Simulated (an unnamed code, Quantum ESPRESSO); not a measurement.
# Bands by layer and vacuum level of monolayer InSe

Wanted: the bands by layer, the work function or ionisation potential, and valence spectra of monolayer InSe. Spin–orbit coupling is left out of the bands unless a step names it.

What experiments report for this system:
- Band energy, depth of valence band inversion: VBM (along Gamma-K) above the upper valence band at Gamma: 50 meV (micro-ARPES; exfoliated monolayer under graphene; 100 K; Noisy data; graphene-covered monolayer; inversion depth small compared with its uncertainty). “Indirect to direct gap crossover in two-dimensional InSe revealed by ARPES”, 2019, arxiv:1901.06943.

Method: DFT, PBEsol, plane-wave PAW, default files, scalar-relativistic, in the first sound run; inputs show where later runs differ, in the unnamed code and Quantum ESPRESSO 7.5.

Most raw output is cut from this account.

## (1) The starting structure

The cell holds 4 atoms: 2 Se and 2 In. Its edges and angles: a = 4.000 Å, b = 4.000 Å, c = 20.358 Å, α = 90.0°, β = 90.0°, γ = 120.0°. It derives from InSe. How the cell was made: sheets cut from a layered crystal; 1 sheet. Regions: L1, 1 atom (1 Se); L2, 1 atom (1 In); L3, 1 atom (1 In); rest, 1 atom (1 Se). Vacuum lies along c.

## (2) Relaxing the atoms

The cut or typed positions aren't at rest, and spectra shift with geometry, so the relaxation comes first. A dispersion term is on.

File input.yaml:

```yaml
crystal:
  lattice:
    - [4.0, 0.0, 0.0]
    - [-2.0, 3.464101615, 0.0]
    - [0.0, 0.0, 20.357712]
  atoms:
    - { symbol: Se, position: [0.333333333, 0.666666667, 0.631589247] }
    - { symbol: In, position: [0.666666667, 0.333333333, 0.569360054] }
    - { symbol: In, position: [0.666666667, 0.333333333, 0.43080578] }
    - { symbol: Se, position: [0.333333333, 0.666666667, 0.368410753] }
kpoints:
  mp_grid: { grid: [6, 6, 1] }
scf:
  occupations: { method: fermi_dirac, width: 0.02 }
  n_extra_bands: 8
hamiltonian:
  xc: pbesol
  pseudopotentials: { kind: paw }
  dispersion: d3bj
output:
  forces: true
  write_potential: true
  volumetric_format: []
relax:
  f_tol: 0.03
  max_steps: 45
```

Command:

```console
dft run input.yaml --threads 8 --pin off --max-ram 14336MiB --backend cpu --events-out ev --progress --plain --runs-dir out
```

Run time: 4.5 s. Hardware: 8 threads of AMD EPYC 7B13 (Zen 3), shared host; peak memory 0.78 GiB; 30 s of CPU time.

Relaxation path:

```tsv
step	energy less that of the first step (eV)	largest force component (eV/Å)
1	0.0000	0.3433
2	0.1209	1.5167
3	-0.0055	0.2706
4	-0.0106	0.0128
5	-0.0106	0.0130
```

Relaxation step 2 was tried and not accepted.

The run keeps the 6 symmetry operations that it works with, so distortions that break them were not tested.

The atoms that moved most (Å):

```tsv
atom	dx	dy	dz	length
In2	0.000	0.000	-0.034	0.034
In3	0.000	0.000	0.032	0.032
Se4	0.000	0.000	0.031	0.031
Se1	0.000	0.000	-0.029	0.029
```

Final coordinates:

```cif
data_structure
_symmetry_space_group_name_H-M 'P 1'
_symmetry_Int_Tables_number 1
_cell_length_a 4.0000
_cell_length_b 4.0000
_cell_length_c 20.3577
_cell_angle_alpha 90.000
_cell_angle_beta 90.000
_cell_angle_gamma 120.000
_cell_volume 282.08
loop_
_atom_site_label
_atom_site_type_symbol
_atom_site_fract_x
_atom_site_fract_y
_atom_site_fract_z
_atom_site_occupancy
Se1 Se 0.33333 0.66667 0.63016 1
In2 In 0.66667 0.33333 0.56767 1
In3 In 0.66667 0.33333 0.43240 1
Se4 Se 0.33333 0.66667 0.36994 1
```

Numbers from this step:

- free energy: -21901.9257 eV
- Fermi energy: -0.02523 eV
- symmetry operations: 6
- gap on the k-mesh: 1.618 eV
- ionisation potential, upper face: 5.981 eV
- upper vacuum level less the lowest empty level (Kohn–Sham affinity): 4.362 eV
- ionisation potential, lower face: 5.981 eV

The relaxation ends 2.7 meV an atom lower, with a largest force component of 0.013 eV/Å.

## (3) Layer-resolved bands, DOS and potential

The main run: bands along the zone's path, the projected DOS and the planar potential.

File input.yaml:

```yaml
crystal:
  lattice:
    - [3.9999999999, 0.0, 0.0]
    - [-2.0, 3.4641016151, 0.0]
    - [0.0, 0.0, 20.357712]
  atoms:
    - { symbol: Se, position: [0.3333333333, 0.6666666667, 0.6301631432] }
    - { symbol: In, position: [0.6666666667, 0.3333333333, 0.5676680725] }
    - { symbol: In, position: [0.6666666667, 0.3333333333, 0.4323987374] }
    - { symbol: Se, position: [0.3333333333, 0.6666666667, 0.3699358809] }
kpoints:
  mp_grid: { grid: [6, 6, 1] }
scf:
  occupations: { method: fermi_dirac, width: 0.02 }
  n_extra_bands: 8
hamiltonian:
  xc: pbesol
  pseudopotentials: { kind: paw }
output:
  forces: true
  write_potential: true
  volumetric_format: []
  efg: { contact_densities: true }
  dos:
    projected: true
    de: 0.05
    e_range: [-30, 12]
    method: { smearing: { sigma: 0.12, scheme: gaussian } }
  eigenstates:
    kpoints:
      - [0.33333333, 0.33333333, 0.0]
      - [0.31666667, 0.31666667, 0.0]
      - [0.3, 0.3, 0.0]
      - [0.28333333, 0.28333333, 0.0]
      - [0.26666667, 0.26666667, 0.0]
      - [0.25, 0.25, 0.0]
      # [... 40 more points ...]
      - [0.36666667, 0.26666667, 0.0]
      - [0.35, 0.3, 0.0]
    e_range: [-8.0, 6.0]
    unfold:
      supercell_matrix: [[1, 0, 0], [0, 1, 0], [0, 0, 1]]
      layers:
        axis: 3
        edges: [0.17345, 0.435758, 0.435858, 0.564046, 0.564146, 0.826649]
```

Run time: 6.1 s. Hardware: 8 threads; peak memory 1.1 GiB.

Numbers from this step:

```yaml
free_energy: -21901.1067 eV
symmetry_operations: 12
zero_of_energy: valence-band maximum
share_of_occupied_states_in_no_projected_shell: 0.003 of the occupied states in the window
```

A(k,E), total over k along the path and E. Zero: valence-band maximum.

Ten even steps from '0' (0.0 eV⁻¹) to '9' (4.9 eV⁻¹), each cell a mean:
```
100000110023233124554322364101
222223223310001210002334322322
111111123310000210000000000011
233555431022122124210000012332
332100001201210222355443453333
000000000022112100001122100000
000000000001210000000000000000
000000000000000000000000000000
000000000000000000000000000000
000012222335764332321000000000
012210013689899653212321111110
553211354540003523555556544455
332147644200000143334455664333
013664330000000002210112224310
344211000122222100122221122443
210000022110001122100000000012
000002200000000000220000000000
122221000000000000012200001111
111011221100000011110122222211
222221111222222211112222223222
000000000000000000000000000000
000000000000000000000000000000
```
Columns: k along the path (Å⁻¹) from 0 to 2.48; rows upwards: E (eV) from -6.87 to 4.93.

A(k,E), top over k along the path and E. Zero: valence-band maximum.

Ten even steps from '0' (0.01 eV⁻¹) to '9' (2.34 eV⁻¹), each cell a mean:
```
000000010012121013443221243000
111111122210000110001223211111
000000112210000210000000000000
122333321012122012200000001221
111000001200110221233333332111
000000000021012000000111100000
000000000001210000000000000000
000000000000000000000000000000
000000000000000000000000000000
000011222235753222210000000000
001110013589898653211211111000
433211354540003523455555433344
221147534200000143333455553222
013563220000000002200011123210
344211000112221100122111112343
210000022110000122000000000012
000002200000000000220000000000
112221000000000000012200001111
111000100000000000100122222111
222111000011111000011222222222
000000000000000000000000000000
000000000000000000000000000000
```
Columns: k along the path (Å⁻¹) from 0 to 2.48; rows upwards: E (eV) from -6.87 to 4.93.

A(k,E), middle over k along the path and E. Zero: valence-band maximum.

Ten even steps from '_' (0.01 eV⁻¹) to '@' (1.17 eV⁻¹), each cell a mean:
```
....______..........==**==++++::::++****++==----++@@++......
##**********==----++::______..==..____..::--======--++######
::::::::::::--++++::__________::::____________________..::::
====++%%@@@@##==..__....__....__--++--..__________..--======
####**--..______....____..____..::::++##**++====**%%########
____________________....____..__________..::----::__________
________________________..__________________________________
____________________________________________________________
____________________________________________________________
________::====----------------------====..__________________
..::====::______......::..::::......__..--++==--------::....
##**--..____..........________..__......::::--========++####
----::..::--::....______________........::::::::------------
__..--++++--::..__________________....____..::::::::::..____
..::::......______....::::::....______::------::::::::::::..
....__________........________......____________________....
__________....______________________....____________________
____......______________________________....________________
..______..::====--::..........::--====::..__................
==========--::::==++**######**++==------======------==--====
____________________________________________________________
____________________________________________________________
```
Columns: k along the path (Å⁻¹) from 0 to 2.48; rows upwards: E (eV) from -6.87 to 4.93.

Peaks of A(k,E) at the labelled points: for each region the eleven nearest the zero at most, each over 6 % of that point's highest, and the highest may be left out; weight and spread sum the levels within three half widths or 0.3 eV, so near peaks share levels. Peaks of the spectral function, the first 40 of 71 rows:

```tsv
point	weight on	E (eV)	A (1/eV)	weight near the peak	rms spread of levels (eV)
K	total	-5.53	3.249	1	0
K	total	-4.73	3.265	1	0
K	total	-3.23	3.469	1	0
K	total	-2.89	3.481	1	0
K	total	-1.81	3.421	1	0
K	total	-1.29	4.127	2	0.089
K	total	-1.15	4.071	2	0.089
K	total	2.51	3.27	1	0
K	total	3.25	3.308	1	0
K	total	4.05	3.278	1	0
K	top	-5.53	1.1	0.337	0
K	top	-4.73	1.465	0.451	0
K	top	-3.23	1.463	0.42	0
K	top	-2.89	1.576	0.457	0
K	top	-1.81	1.306	0.382	0
K	top	-1.31	1.634	0.673	0.085
K	top	2.51	0.7	0.211	0
K	top	3.25	1.102	0.337	0
K	top	4.05	0.685	0.205	0
K	middle	-5.53	1.049	0.327	0
K	middle	-4.73	0.335	0.098	0
K	middle	-3.23	0.542	0.16	0
K	middle	-2.89	0.328	0.085	0
K	middle	-1.81	0.809	0.236	0
K	middle	-1.13	1.815	0.654	0.069
K	middle	2.51	1.87	0.578	0
K	middle	3.25	1.103	0.326	0
K	middle	4.05	1.908	0.59	0
Γ	total	-5.47	3.196	1	0
Γ	total	-3.05	3.186	1	0
Γ	total	-0.45	11.11	4	0.041
Γ	total	-0.07	4.035	1	0
Γ	total	1.63	3.237	1	0
Γ	total	2.77	3.247	1	0
Γ	top	-5.47	0.61	0.19	0
Γ	top	-3.05	1.251	0.393	0
Γ	top	-0.45	5.284	1.911	0.041
Γ	top	-0.09	1.618	0.38	0
Γ	top	1.63	1.413	0.437	0
Γ	top	2.77	1.403	0.433	0
```

The DOS has structure finer than the step of the table below, so its rows give means over 1 eV, whole bins alone (the curve runs from -16.0 to 6.00 eV). Peaks (eV: height): total -13.7: 34.4, -11.4: 6.76, -1.4: 7.53, 5.3: 10.2; Se 4p -2.7: 2.58, -2.2: 3.38, -1.4: 6.24, -0.8: 3.37; In 5p -2.7: 1.74, 2.7: 1.77, 4.3: 3.63, 5.3: 5.84; Se 4s -14.1: 1.39, -12.3: 1.36, -11.8: 2.53, -11.4: 4.70; In 5s -5.5: 2.45, -4.7: 1.16, 2.7: 1.07, 3.0: 1.76.

Table of DOS by E, zero at the valence-band maximum; means over each step; values in states/eV/cell:

```tsv
E (eV)	total	Se 4p	In 5p	Se 4s	In 5s	In 4d
-15	9.5e-5	0	0	1.2e-5	0	8.2e-5
-14	16.8	0.0713	0.0829	0.470	0.0230	16.2
-13	3.29	0.00811	0.0151	0.0880	0.0267	3.15
-12	2.34	0.0218	0.315	1.53	0.157	0.313
-11	1.55	0.00417	0.192	1.08	0.0241	0.246
-10	0	0	0	0	0	0
-9	0	0	0	0	0	0
-8	0	0	0	0	0	0
-7	0	0	0	0	0	0
-6	0.745	0.253	0.0453	0.0191	0.420	0.00342
-5	2.18	0.791	0.315	0.111	0.943	0.00847
-4	0.683	0.344	0.0599	0.0516	0.218	0.00402
-3	1.85	1.04	0.543	0.0696	0.174	0.00831
-2	3.77	2.80	0.798	0.0436	0.0731	0.0271
-1	3.58	2.67	0.725	0.0254	0.109	0.0269
0	1.18	0.843	0.217	0.00650	0.0862	0.00678
1	0.00661	0.00211	0.00127	0.00101	0.00212	0
2	0.734	0.218	0.285	0.0477	0.144	0.00267
3	3.16	1.07	0.875	0.116	0.956	0.00850
4	1.85	0.297	1.15	0.0990	0.0918	0.00385
5	4.00	0.702	2.23	0.100	0.240	0.00553
```

Sums over each group's atoms; a table of it gives point samples, which can step over narrow peaks. Table of DOS of the group by E, zero at the valence-band maximum; 7 of 10 lines; values in states/eV:

```tsv
E (eV)	layer 1: Se 4p	other layers: Se 4p	layer 2: In 5p	layer 3: In 5p	layer 1: Se 4s	other layers: Se 4s	layer 2: In 5s
-15	0	0	0	0	0	0	0
-14	0.0429	0.0429	0.0831	0.0831	0.503	0.503	0.0246
-13	1.1e-4	1.1e-4	2.4e-4	2.4e-4	0.00121	0.00121	6.2e-4
-12	0.0116	0.0116	0.144	0.144	0.664	0.664	0.0735
-11	1.4e-4	1.4e-4	0.0149	0.0149	0.0902	0.0902	7.1e-4
-10	0	0	0	0	0	0	0
-9	0	0	0	0	0	0	0
-8	0	0	0	0	0	0	0
-7	0	0	0	0	0	0	0
-6	0.00487	0.00487	6.6e-4	6.6e-4	7.9e-5	7.9e-5	0.00725
-5	0.180	0.180	0.0660	0.0660	0.0138	0.0138	0.155
-4	0.228	0.228	0.0346	0.0346	0.0395	0.0395	0.148
-3	0.298	0.298	0.109	0.109	0.0234	0.0234	0.0693
-2	0.873	0.873	0.315	0.315	0.0152	0.0152	0.0207
-1	0.662	0.662	0.275	0.275	0.00588	0.00588	0.0527
0	0.595	0.595	0.139	0.139	0.00277	0.00277	0.0595
1	0	0	0	0	0	0	0
2	0.0109	0.0109	0.0167	0.0167	0.00291	0.00291	0.00275
3	0.596	0.596	0.144	0.144	0.0259	0.0259	0.715
4	0.0662	0.0662	0.216	0.216	0.0252	0.0252	0.00747
5	0.262	0.262	0.864	0.864	0.0451	0.0451	0.0337
```

Simulated valence spectra by photon energy, shown to 13 eV, since a deeper line would dwarf them at some energies; the 100 % can be that line's tail at the edge; this run's widths, added to any smearing of the DOS itself: Gaussian 0.3 eV, Lorentzian 0.1 eV. The intensity by binding energy, zero at the valence-band maximum; values in % of the maximum within 13 eV:

```tsv
binding energy (eV)	21.2 eV	100 eV	1486.7 eV	5414.7 eV	8047.8 eV
-1	0.621	0.435	0.555	0.393	0.330
0	23.4	14.4	17.4	13.1	11.2
1	39.4	24.1	29.5	22.0	18.5
2	51.0	31.3	37.6	27.4	22.8
3	18.8	13.6	16.4	14.0	12.7
4	9.15	8.72	10.3	10.4	10.2
5	11.3	10.8	13.8	15.0	15.2
6	2.09	2.39	3.25	3.60	3.70
7	0.230	0.464	0.716	0.497	0.447
8	0.120	0.469	0.766	0.439	0.367
9	0.0781	0.657	1.07	0.589	0.484
10	0.0560	1.26	1.91	1.14	0.970
11	-	16.4	17.4	16.1	15.8
12	-	50.0	52.3	50.8	50.5
```

Maxima picked by a test of local sharpness, so broad peaks and shoulders can be missing; peaks within 0.45 eV of a curve's cut are left out. Valence peaks, by row, the first 40 of 43 rows:

```tsv
photon energy (eV)	binding energy (eV)	height (% of the maximum within 13 eV)	main shell	its share (%)
21.2	5.473	21.33	Se 4p	94.69
21.2	4.723	20.51	Se 4p	96.45
21.2	2.673	38.71	Se 4p	92.56
21.2	2.123	51.51	Se 4p	95.29
21.2	1.523	100	Se 4p	97.51
21.2	0.7729	48.88	Se 4p	95.51
100	13.67	660.3	In 4d	98.84
100	11.42	100	Se 4s	80.55
100	5.423	27.31	Se 4p	41.55
100	4.723	16.43	Se 4p	68.95
100	3.923	9.069	Se 4p	57.86
100	2.673	24.82	Se 4p	82.67
100	1.523	60.68	Se 4p	92.04
100	0.7729	30.08	Se 4p	88.91
1487	13.67	1384	In 4d	99.54
1487	11.42	100	Se 4s	58.72
1487	5.423	35.2	In 5s	43.42
1487	4.723	20.92	Se 4p	60.89
1487	3.923	10.62	Se 4p	55.56
1487	2.673	30.66	Se 4p	75.26
1487	2.123	38.18	Se 4p	82.81
1487	1.523	71.37	Se 4p	88
1487	0.7729	36.79	Se 4p	81.74
5415	13.67	509.1	In 4d	98.44
5415	11.42	100	Se 4s	82.12
5415	5.423	43.42	In 5s	61.01
5415	4.723	21	In 5s	47.51
5415	3.923	10.77	In 5s	38.91
5415	3.173	14.26	Se 4p	44.6
5415	2.673	24.39	Se 4p	62.82
5415	2.123	27.96	Se 4p	75.07
5415	1.523	50.33	Se 4p	82.85
5415	0.7729	27.63	Se 4p	72.25
8048	13.72	323.4	In 4d	96.81
8048	11.42	100	Se 4s	87.31
8048	5.423	45.65	In 5s	66.64
8048	4.723	20.61	In 5s	55.61
8048	3.923	10.61	In 5s	45.36
8048	3.173	13.55	Se 4p	37.08
8048	2.673	21.06	Se 4p	57.47
```

From the valence-band maximum. Planar mean, electrostatic potential against z:

```tsv
z (Å)	planar mean, electrostatic potential (eV)
0	5.98
1	5.98
2	5.98
3	5.98
4	5.98
5	5.96
6	5.56
7	-0.0103
8	-4.82
9	-5.90
10	2.86
11	-2.87
12	-6.59
13	-1.53
14	4.79
15	5.92
16	5.98
17	5.98
18	5.98
19	5.98
20	5.98
```

Shapes are the site's partial DOS without matrix elements, which overweights lines from ligand s bands. Intensity against emission energy less the core level's binding energy, zero at the valence-band maximum; read off at these points; values in % of the unpolarised maximum:

```tsv
emission energy less the core level's binding energy (eV)	Se K-beta valence	Se K-beta valence, E along x	Se K-beta valence, E along y	Se K-beta valence, E along z	Se L3-N1
-15.0	2.03	2.01	2.01	2.06	9.32
-14.0	2.90	2.94	2.94	2.83	28.2
-13.0	3.03	3.15	3.15	2.80	30.7
-12.0	3.09	3.25	3.25	2.78	86.0
-11.0	3.35	3.51	3.51	3.01	62.5
-10.0	3.96	4.15	4.15	3.58	13.7
-9.0	5.22	5.53	5.53	4.60	5.47
-8.0	7.57	8.19	8.19	6.34	3.15
-7.0	12.4	13.9	13.9	9.59	2.51
-6.0	22.8	26.2	26.2	16.1	4.27
-5.0	35.0	40.0	40.0	24.9	6.39
-4.0	44.8	47.5	47.5	39.2	4.96
-3.0	66.5	64.8	64.8	70.0	4.77
-2.0	95.4	89.0	89.0	108	3.79
-1.6	100.0	92.3	92.3	115	3.56
-1.5	99.8	92.0	92.0	116	3.43
-1.0	91.8	83.9	83.9	108	2.50
0.0	57.5	48.9	48.9	74.8	1.20
1.0	28.6	23.7	23.7	38.4	0.575
```

Recipe: projected DOS times atomic cross section and asymmetry factor (unpolarised light, 54.7° from the beam), occupied states only, Fermi edge at 300 K, a Lorentzian width of 0.1 eV growing by 0 eV per eV of binding energy, and a resolution of 0.3 eV. Each atom is damped by exp[−depth/(λ cos θ)], θ = 75° from the normal, λ from the universal curve. Curves are cut 10 eV under the photon energy, above any shell that the free atom's threshold puts out of reach, or at the lower edge of the window: 10.4 eV at 21.2 eV, 16 eV at 100 eV, 16 eV at 1486.7 eV, 16 eV at 5414.7 eV and 16 eV at 8047.8 eV. Matrix elements of the solid and inelastic losses aren't modelled, nor non-dipole terms, which matter above 3 keV.

Share of each shell in the spectrum's area (%), by photon energy:

```tsv
shell	21.2 eV	100 eV	1486.7 eV	5414.7 eV	8047.8 eV
Se 4s	0.0	13.5	5.5	16.2	22.8
Se 4p	96.0	14.2	8.9	12.4	13.0
In 5s	0.1	1.6	1.5	5.5	8.3
In 5p	3.9	0.7	1.1	2.6	3.2
In 4d	0.0	70.1	83.0	63.4	52.7
```

Cross sections used, in Mb an electron:

```tsv
shell	21.2 eV	100 eV	1486.7 eV	5414.7 eV	8047.8 eV
Se 4s	-	0.065	0.0011	8.1e-5	3.3e-5
Se 4p	2.0	0.027	6.9e-4	2.4e-5	7.5e-6
In 5s	0.0079	0.026	5.0e-4	4.3e-5	1.9e-5
In 5p	0.37	0.0074	2.4e-4	1.4e-5	4.9e-6
In 4d	-	0.13	0.0031	5.7e-5	1.4e-5
```

Regions along c: top from 11.5 to 16.8 Å, middle from 8.9 to 11.5 Å. The top region's edge passes close to a layer, so the weights are only a guide.

States with weight above 0.08 nearest the zero at K of the zone, within the window kept, -5.7 to 5.0 eV (levels that the program groups as degenerate share a row):

```tsv
E (eV)	weight, total	weight, top	weight, middle
-5.53	1.00	0.34	0.33
-4.74	1.00	0.45	0.10
-3.23	1.00	0.42	0.16
-2.88	1.00	0.46	0.09
-1.81	1.00	0.38	0.24
-1.31	1.00	0.44	0.12
-1.13	1.00	0.23	0.53
2.51	1.00	0.21	0.58
3.25	1.00	0.34	0.33
4.05	1.00	0.20	0.59
```

States with weight above 0.08 nearest the zero at Γ of the zone, within the window kept, -5.7 to 5.0 eV (levels that the program groups as degenerate share a row):

```tsv
E (eV)	weight, total	weight, top	weight, middle
-5.47	1.00	0.19	0.62
-3.06	1.00	0.39	0.21
-0.50	2.00	0.95	0.10
-0.42	2.00	0.96	0.07
-0.07	1.00	0.38	0.24
1.62	1.00	0.44	0.13
2.77	1.00	0.43	0.13
```

States with weight above 0.08 nearest the zero at M of the zone, within the window kept, -5.7 to 5.0 eV (levels that the program groups as degenerate share a row):

```tsv
E (eV)	weight, total	weight, top	weight, middle
-4.93	1.00	0.45	0.10
-2.60	1.00	0.31	0.37
-1.59	1.00	0.45	0.10
-1.58	1.00	0.43	0.14
-1.40	1.00	0.47	0.06
-0.98	1.00	0.28	0.44
2.26	1.00	0.30	0.41
2.37	1.00	0.39	0.21
4.18	1.00	0.36	0.28
4.50	1.00	0.36	0.27
```

The largest force component on a free atom is 0.063 eV/Å. The relaxation held a dispersion term that this run leaves out, so the two needn't agree; the term doesn't enter the levels.

## (4) Quantum ESPRESSO: self-consistent run

This step: DFT, PBEsol, plane waves, ultrasoft GBRV pseudopotentials, scalar-relativistic (Quantum ESPRESSO 7.5).

The main run's cell is run in Quantum ESPRESSO, with other potentials, to see which digits hang on the program.

File scf.in:

```
&control
  calculation = 'scf'
  prefix = 'pes'
  outdir = './tmp'
  pseudo_dir = './pp'
  tprnfor = .true.
/
&system
  ibrav = 0
  nat = 4
  ntyp = 2
  ecutwfc = 40.0
  ecutrho = 200.0
  occupations = 'smearing'
  nbnd = 27
  smearing = 'fd'
  degauss = 0.00147
/
&electrons
  conv_thr = 4e-09
  mixing_beta = 0.3
  electron_maxstep = 120
  mixing_mode = 'local-TF'
/
ATOMIC_SPECIES
Se 78.9710 se_pbesol_v1.uspp.F.UPF
In 114.8180 in_pbesol_v1.4.uspp.F.UPF
CELL_PARAMETERS angstrom
 4.000000000 0.000000000 0.000000000
 -2.000000000 3.464101615 0.000000000
 0.000000000 0.000000000 20.357712000
ATOMIC_POSITIONS crystal
Se 0.333333333 0.666666667 0.630163143
In 0.666666667 0.333333333 0.567668072
In 0.666666667 0.333333333 0.432398737
Se 0.333333333 0.666666667 0.369935881
K_POINTS automatic
6 6 1 0 0 0
```

Command:

```console
OMP_NUM_THREADS=1 mpirun -n 8 pw.x -nk 4 -in scf.in > scf.out
```

This step gave:

```yaml
free_energy: -4804.3577 eV
fermi_energy: -0.07145 eV
gap_on_the_k_mesh: 1.600 eV
```

(Continued in part 2 of 2.)

[Logs are printed without paths, hosts, clocks, repeated set-up lines and the standing remarks that a program may print on its own settings, such as how far it seeks lower states.]

[Hosts, paths, dates, database ids (printed as entryN), source tags and the programs' standing remarks are cut or masked in the printed files.]

[Maps of the electrostatic potential energy from the unnamed code leave out the sawtooth potential of an applied field or a dipole correction, so their vacuum need not be flat; work functions include it.]
